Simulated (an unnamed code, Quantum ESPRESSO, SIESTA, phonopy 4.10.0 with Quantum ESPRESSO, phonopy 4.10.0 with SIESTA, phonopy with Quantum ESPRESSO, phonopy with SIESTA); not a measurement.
## BAs (F-43m): what a setting does to phonons from forces

Which setting is enough for the force constants of BAs (F-43m)?

Method: DFT PBE, scalar-relativistic, plane waves, JTH PAW pseudopotentials (first level), in Quantum ESPRESSO 7.5.

Report form: the programs' logs are mostly left out.

## 1. Starting point

It takes space group F-43m (No. 216, cubic). Conventional cell: a = 4.777 Å, b = 4.777 Å, c = 4.777 Å, α = 90.00°, β = 90.00°, γ = 90.00°. B has 4 As at 2.07 Å nearest. As has 4 B at 2.07 Å nearest. Farther neighbours are not listed.

## 2. A first look

A cheap run with smearing and empty bands tells whether the crystal has a gap, which sets the smearing width and the k meshes later on.

This step: DFT PBE, scalar-relativistic, plane waves, PAW; PAW set soft_1 (unnamed code).

Contents of input.yaml:

```yaml
crystal:
  lattice:
    - [0.0, 2.3885, 2.3885]
    - [2.3885, 0.0, 2.3885]
    - [2.3885, 2.3885, 0.0]
  atoms:
    - { symbol: B, position: [0.0, 0.0, 0.0] }
    - { symbol: As, position: [0.25, 0.25, 0.25] }
kpoints:
  mp_grid: { grid: [6, 6, 6] }
hamiltonian:
  xc: pbe
  pseudopotentials: { kind: paw, paw: { folder: soft_1 } }
scf:
  occupations: { method: gaussian, width: 0.1 }
output:
  forces: true
  stress: true
  eigenvalues: true
```

Command:

```bash
$ dft run input.yaml --threads 4 --pin off --max-ram 9216MiB --backend cpu --events-out ev --progress --plain --runs-dir out
```

Run time: 0.4 s. Hardware: 4 threads of Arm Neoverse V1, shared host; peak memory 0.27 GiB.

Worked out from the results:

| Item | Value |
| --- | --- |
| pressure | 2.808 GPa |
| gap on the k-mesh | 1.281 eV |
| volume per atom | 13.63 Å³ |

A gap of 1.3 eV opens on this mesh, so the crystal is taken as an insulator; the start stands at 2.8 GPa.

## 3. Relaxing the cell, Quantum ESPRESSO PBE

A level has its own equilibrium cell, which is sought here; levels that aren't relaxed below take the first one's cell. Plane waves with JTH PAW potentials: the basis doesn't move with the atoms and converges with the cutoff.

This step: DFT PBE, scalar-relativistic, plane waves, JTH PAW pseudopotentials (Quantum ESPRESSO 7.5).

Contents of relax.py:

```python
import os
import numpy as np
from ase.io import read, write
from ase.calculators.espresso import Espresso, EspressoProfile
from ase.constraints import FixSymmetry
from ase.optimize import BFGS
from ase.filters import FrechetCellFilter

def calculator(label):
    return Espresso(profile=EspressoProfile(command='mpirun -n 4 pw.x -nk 4', pseudo_dir=os.path.abspath('pseudo')), directory=label,
                    pseudopotentials={'B': 'B.upf', 'As': 'As.upf'}, kpts=(8, 8, 8),
                    input_data=dict(ecutwfc=54.0, ecutrho=270.0, occupations='smearing', smearing='gaussian', degauss=0.002, conv_thr=1e-10,
                                    mixing_beta=0.7, electron_maxstep=200, tprnfor=True, tstress=True))

atoms = read('POSCAR')
atoms.set_constraint(FixSymmetry(atoms, symprec=1e-3))
atoms.calc = calculator('relax')
opt = BFGS(FrechetCellFilter(atoms), trajectory='relax.traj')
if not opt.run(fmax=0.002, steps=80):
    raise RuntimeError('relaxation not converged')
print('cell', atoms.cell.cellpar().round(4), 'volume per atom', round(atoms.get_volume() / len(atoms), 4))
```

Contents of POSCAR:

```
B  As
 1.0000000000000000
     0.0000000000000000    2.3885000000000001    2.3885000000000001
     2.3885000000000001    0.0000000000000000    2.3885000000000001
     2.3885000000000001    2.3885000000000001    0.0000000000000000
 B   As 
   1   1
Direct
  0.0000000000000000  0.0000000000000000 -0.0000000000000000
  0.2500000000000000  0.2500000000000000  0.2500000000000000
```

Command:

```bash
$ python relax.py
```

The steps of the relaxation:

```
step  energy less that of the first step (eV)  volume (Å³)
   1                                   0.0000        27.25
   2                                  -0.0019        27.39
   3                                  -0.0045        27.78
   4                                  -0.0045        27.79
```

```
conventional cell, symmetrised  before  after  change
                         a (Å)   4.777  4.808  +0.7 %
                         b (Å)   4.777  4.808  +0.7 %
                         c (Å)   4.777  4.808  +0.7 %
              volume (Å³/atom)   13.63  13.89  +2.0 %
```

Final coordinates:

```cif
data_structure
_symmetry_space_group_name_H-M 'P 1'
_symmetry_Int_Tables_number 1
_cell_length_a 3.3999
_cell_length_b 3.3999
_cell_length_c 3.3999
_cell_angle_alpha 60.000
_cell_angle_beta 60.000
_cell_angle_gamma 60.000
_cell_volume 27.79
loop_
_atom_site_label
_atom_site_type_symbol
_atom_site_fract_x
_atom_site_fract_y
_atom_site_fract_z
_atom_site_occupancy
B1 B 0.00000 0.00000 0.00000 1
As2 As 0.25000 0.25000 0.25000 1
```

Numbers from this step:

| Quantity | Value |
| --- | --- |
| volume per atom | 13.89 Å³ |

The cutoff is raised for this step, since the stress converges more slowly than the forces and a low one would shrink the cell.

## 4. Forces on displaced atoms, Quantum ESPRESSO PBE (own cell)

At the zone centre all cells move alike, so single atoms of the unit cell are moved, by 0.02 Å along the few directions that symmetry leaves unlike. A plane-wave run of another program serves as the yardstick of the series.

Contents of forces.py:

```python
import os
import numpy as np
from ase.io import read, write
from ase.calculators.espresso import Espresso, EspressoProfile
from glob import glob

def calculator(label):
    return Espresso(profile=EspressoProfile(command='mpirun -n 4 pw.x -nk 4', pseudo_dir=os.path.abspath('pseudo')), directory=label,
                    pseudopotentials={'B': 'B.upf', 'As': 'As.upf'}, kpts=(8, 8, 8),
                    input_data=dict(ecutwfc=40.0, ecutrho=200.0, occupations='smearing', smearing='gaussian', degauss=0.002, conv_thr=1e-10,
                                    mixing_beta=0.7, electron_maxstep=200, tprnfor=True, tstress=False))

forces = []
for name in sorted(glob('POSCAR-*')):
    atoms = read(name, format='vasp')
    atoms.calc = calculator(name.replace('POSCAR', 'disp'))
    forces.append(atoms.get_forces())
    print(name, 'energy', round(atoms.get_potential_energy(), 6), 'eV  largest force', round(float(abs(forces[-1]).max()), 5), 'eV/A', flush=True)
np.save('forces.npy', np.array(forces))
```

Contents of POSCAR:

```
B  As
 1.0000000000000000
     0.0000000000000000    2.4040569999999999    2.4040569999999999
     2.4040569999999999    0.0000000000000000    2.4040569999999999
     2.4040569999999999    2.4040569999999994    0.0000000000000000
 B   As 
   1   1
Direct
  0.0000000000000000  0.0000000000000000 -0.0000000000000000
  0.2500000000000001  0.2500000000000000  0.2500000000000000
```

Contents of displace.py:

```python
import phonopy
from phonopy.interface.calculator import read_crystal_structure, write_supercells_with_displacements

cell, info = read_crystal_structure('POSCAR', interface_mode='vasp')
ph = phonopy.Phonopy(cell, supercell_matrix=[1, 1, 1], primitive_matrix='P')
ph.generate_displacements(distance=0.02)
write_supercells_with_displacements('vasp', ph.supercell, ph.supercells_with_displacements)
ph.save('phonopy_disp.yaml')
print(len(ph.supercells_with_displacements), 'displaced supercells of', len(ph.supercell), 'atoms')
```

Command:

```bash
$ python displace.py
$ python forces.py
```

The largest force component is 0.23 eV/Å. The forces are taken at 40 Ry, well under the cutoff of the relaxation, so they carry a larger basis error.

## 5. From forces to phonons, Quantum ESPRESSO PBE (own cell)

Forces over shifts give the constants, symmetry fills in the rest, and the drift of the forces is removed so that the acoustic modes vanish at Γ.

Contents of phonons.py:

```python
import numpy as np
import phonopy

ph = phonopy.load('phonopy_disp.yaml', produce_fc=False, is_nac=False)
f = np.load('forces.npy')
ph.forces = f - f.mean(axis=1, keepdims=True)
ph.produce_force_constants()
ph.symmetrize_force_constants()
ph.run_qpoints([[0, 0, 0]])
print('THz', np.round(ph.qpoints.frequencies[0], 3))
ph.set_irreps([0, 0, 0], degeneracy_tolerance=0.05)
ph.show_irreps()
```

Command:

```bash
$ python phonons.py
```

Numbers from this step:

```yaml
highest_optical_zone_centre_mode_no_lo_to_term: 676.6 cm⁻¹
lowest_optical_zone_centre_mode: 676.6 cm⁻¹
```

No LO-TO term; unit eigenvectors of the mass-weighted matrix. Modes at Γ, with each element's share of the kinetic energy:

```
mode  frequency (cm⁻¹)  symmetry  B %  As %
   1               0.0        T2   13    87
   2               0.0        T2   13    87
   3               0.0        T2   13    87
   4             676.6        T2   87    13
   5             676.6        T2   87    13
   6             676.6        T2   87    13
```

Displacements in mode 4 (676.6 cm⁻¹), the largest set to 1:
```
B1   0.00  0.00  1.00
As2  0.00  0.00 -0.14
```

The lowest optical mode at Γ lies at 677 cm⁻¹.

## 6. Displaced cells, energy shift 0.001 Ry

The energy shift sets how far the orbitals reach: a small one means longer, softer and dearer orbitals. Strictly confined atomic orbitals (DZP) keep the basis small; forces then carry an error of the basis and a ripple from the real-space grid.

This step: DFT PBE, numerical atomic orbitals (DZP), PseudoDojo norm-conserving pseudopotentials converted to PSML (SIESTA 5.4.2).

Contents of forces.py:

```python
import os
import numpy as np
from ase.io import read, write
from ase.units import Rydberg
from ase.calculators.siesta import Siesta
from ase.calculators.siesta.parameters import Species
from glob import glob

def calculator(label):
    return Siesta(label='siesta', directory=label, command='mpirun -n 4 siesta < PREFIX.fdf > PREFIX.out', xc='PBE', basis_set='DZP',
                  energy_shift=0.001 * Rydberg, mesh_cutoff=800 * Rydberg, spin='non-polarized', pseudo_path=os.path.abspath('pseudo'), symlink_pseudos=True,
                  species=[Species(symbol=e, basis_set='DZP', pseudopotential=e + '.psml') for e in ['B', 'As']],
                  fdf_arguments={'kgrid.MonkhorstPack': ['8 0 0 0.0', '0 8 0 0.0', '0 0 8 0.0'], 'SCF.DM.Tolerance': 1e-6, 'MaxSCFIterations': 200, 'SCF.MustConverge': True,
                                 'ElectronicTemperature': '0.01 eV', 'SCF.Mixer.Weight': 0.2, 'SCF.Mixer.History': 8, 'Diag.ParallelOverK': True,
                                 'Grid.CellSampling': ['0.5 0.5 0.0', '0.5 0.0 0.5', '0.0 0.5 0.5']})

forces = []
for name in sorted(glob('POSCAR-*')):
    atoms = read(name, format='vasp')
    atoms.calc = calculator(name.replace('POSCAR', 'disp'))
    forces.append(atoms.get_forces())
    print(name, 'energy', round(atoms.get_potential_energy(), 6), 'eV  largest force', round(float(abs(forces[-1]).max()), 5), 'eV/A', flush=True)
np.save('forces.npy', np.array(forces))
```

POSCAR is that of step 4.

displace.py is that of step 4.

Command:

```bash
$ python displace.py
$ python forces.py
```

The largest force component is 0.24 eV/Å.

## 7. Force constants by phonopy, energy shift 0.001 Ry

phonons.py is that of step 5.

Command:

```bash
$ python phonons.py
```

The highest optical mode goes from 677 cm⁻¹ in the first run to 693 cm⁻¹ in the same cell.

## 8. The two compared: Quantum ESPRESSO PBE JTH PAW 40 (own cell) and SIESTA PBE DZP, shift 0.001 Ry

Both runs label their modes, so like is set beside like.

Numbers from this step:

* root-mean-square difference: 16.67 cm⁻¹
* largest difference: 16.67 cm⁻¹

Optical modes, paired by symmetry label. Frequencies side by side, by row:

```
q (reciprocal lattice)  mode  Quantum ESPRESSO PBE JTH PAW 40 (own cell) (cm⁻¹)  SIESTA PBE DZP, shift 0.001 Ry (cm⁻¹)
                 0 0 0     4                                              676.6                                  693.3
                 0 0 0     5                                              676.6                                  693.3
                 0 0 0     6                                              676.6                                  693.3
```

The largest difference on the solved modes is 16.7 cm⁻¹, 2.5 % of the first level's highest frequency, on a mode that goes from 677 to 693 cm⁻¹.

## 9. Displaced cells, energy shift 0.005 Ry

forces.py, as its differences from that of step 6:

```diff
@@ -10,3 +10,3 @@
     return Siesta(label='siesta', directory=label, command='mpirun -n 4 siesta < PREFIX.fdf > PREFIX.out', xc='PBE', basis_set='DZP',
-                  energy_shift=0.001 * Rydberg, mesh_cutoff=800 * Rydberg, spin='non-polarized', pseudo_path=os.path.abspath('pseudo'), symlink_pseudos=True,
+                  energy_shift=0.005 * Rydberg, mesh_cutoff=800 * Rydberg, spin='non-polarized', pseudo_path=os.path.abspath('pseudo'), symlink_pseudos=True,
                   species=[Species(symbol=e, basis_set='DZP', pseudopotential=e + '.psml') for e in ['B', 'As']],
```

POSCAR is that of step 6.

displace.py is that of step 6.

Command:

```bash
$ python displace.py
$ python forces.py
```

The largest force component is 0.23 eV/Å.

## 10. Force constants by phonopy, energy shift 0.005 Ry

phonons.py is that of step 7.

Command:

```bash
$ python phonons.py
```

The highest optical mode goes from 677 cm⁻¹ in the first run to 689 cm⁻¹ in the same cell.

## 11. Side by side: Quantum ESPRESSO PBE JTH PAW 40 (own cell) and SIESTA PBE DZP, shift 0.005 Ry

Numbers from this step:

```
root-mean-square difference : 12 cm⁻¹
largest difference          : 12 cm⁻¹
```

Optical modes, paired by symmetry label. Frequencies side by side, by row:

```
q (reciprocal lattice)  mode  Quantum ESPRESSO PBE JTH PAW 40 (own cell) (cm⁻¹)  SIESTA PBE DZP, shift 0.005 Ry (cm⁻¹)
                 0 0 0     4                                              676.6                                  688.6
                 0 0 0     5                                              676.6                                  688.6
                 0 0 0     6                                              676.6                                  688.6
```

The largest difference on the solved modes is 12.0 cm⁻¹, 1.8 % of the first level's highest frequency, on a mode that goes from 677 to 689 cm⁻¹.

## 12. Forces on displaced atoms, energy shift 0.01 Ry

forces.py, as its differences from that of step 9:

```diff
@@ -10,3 +10,3 @@
     return Siesta(label='siesta', directory=label, command='mpirun -n 4 siesta < PREFIX.fdf > PREFIX.out', xc='PBE', basis_set='DZP',
-                  energy_shift=0.005 * Rydberg, mesh_cutoff=800 * Rydberg, spin='non-polarized', pseudo_path=os.path.abspath('pseudo'), symlink_pseudos=True,
+                  energy_shift=0.01 * Rydberg, mesh_cutoff=800 * Rydberg, spin='non-polarized', pseudo_path=os.path.abspath('pseudo'), symlink_pseudos=True,
                   species=[Species(symbol=e, basis_set='DZP', pseudopotential=e + '.psml') for e in ['B', 'As']],
```

POSCAR is that of step 9.

displace.py is that of step 9.

Command:

```bash
$ python displace.py
$ python forces.py
```

The largest force component is 0.23 eV/Å.

## 13. From forces to phonons, energy shift 0.01 Ry

phonons.py is that of step 10.

Command:

```bash
$ python phonons.py
```

The highest optical mode goes from 677 cm⁻¹ in the first run to 682 cm⁻¹ in the same cell.

## 14. The two compared: Quantum ESPRESSO PBE JTH PAW 40 (own cell) and SIESTA PBE DZP, shift 0.01 Ry

Worked out from the results:

```
root-mean-square difference : 5.04 cm⁻¹
largest difference          : 5.04 cm⁻¹
```

Optical modes, paired by symmetry label. Frequencies side by side, by row:

```
q (reciprocal lattice)  mode  Quantum ESPRESSO PBE JTH PAW 40 (own cell) (cm⁻¹)  SIESTA PBE DZP, shift 0.01 Ry (cm⁻¹)
                 0 0 0     4                                              676.6                                 681.7
                 0 0 0     5                                              676.6                                 681.7
                 0 0 0     6                                              676.6                                 681.7
```

The largest difference on the solved modes is 5.0 cm⁻¹, 0.74 % of the first level's highest frequency, on a mode that goes from 677 to 682 cm⁻¹.

## 15. Displaced cells, energy shift 0.02 Ry

forces.py, as its differences from that of step 12:

```diff
@@ -10,3 +10,3 @@
     return Siesta(label='siesta', directory=label, command='mpirun -n 4 siesta < PREFIX.fdf > PREFIX.out', xc='PBE', basis_set='DZP',
-                  energy_shift=0.01 * Rydberg, mesh_cutoff=800 * Rydberg, spin='non-polarized', pseudo_path=os.path.abspath('pseudo'), symlink_pseudos=True,
+                  energy_shift=0.02 * Rydberg, mesh_cutoff=800 * Rydberg, spin='non-polarized', pseudo_path=os.path.abspath('pseudo'), symlink_pseudos=True,
                   species=[Species(symbol=e, basis_set='DZP', pseudopotential=e + '.psml') for e in ['B', 'As']],
```

POSCAR is that of step 12.

displace.py is that of step 12.

Command:

```bash
$ python displace.py
$ python forces.py
```

The largest force component is 0.22 eV/Å.

## 16. From forces to phonons, energy shift 0.02 Ry

phonons.py is that of step 13.

Command:

```bash
$ python phonons.py
```

The highest optical mode goes from 677 cm⁻¹ in the first run to 668 cm⁻¹ in the same cell.

## 17. Side by side: Quantum ESPRESSO PBE JTH PAW 40 (own cell) and SIESTA PBE DZP, shift 0.02 Ry

Numbers from this step:

```yaml
root_mean_square_difference: 8.33 cm⁻¹
largest_difference: 8.33 cm⁻¹
```

Optical modes, paired by symmetry label. Frequencies side by side, by row:

```
q (reciprocal lattice)  mode  Quantum ESPRESSO PBE JTH PAW 40 (own cell) (cm⁻¹)  SIESTA PBE DZP, shift 0.02 Ry (cm⁻¹)
                 0 0 0     4                                              676.6                                 668.3
                 0 0 0     5                                              676.6                                 668.3
                 0 0 0     6                                              676.6                                 668.3
```

The largest difference on the solved modes is 8.3 cm⁻¹, 1.2 % of the first level's highest frequency, on a mode that goes from 677 to 668 cm⁻¹.

[end of part 1 of 2]

[Host names and launcher messages were left out of these logs when they were recorded.]

[Logs are printed without paths, hosts, clocks, repeated set-up lines and the standing remarks that a program may print on its own settings, such as how far it seeks lower states.]

[Hosts, paths, dates, database ids (printed as entryN), source tags and the programs' standing remarks are cut or masked in the printed files.]
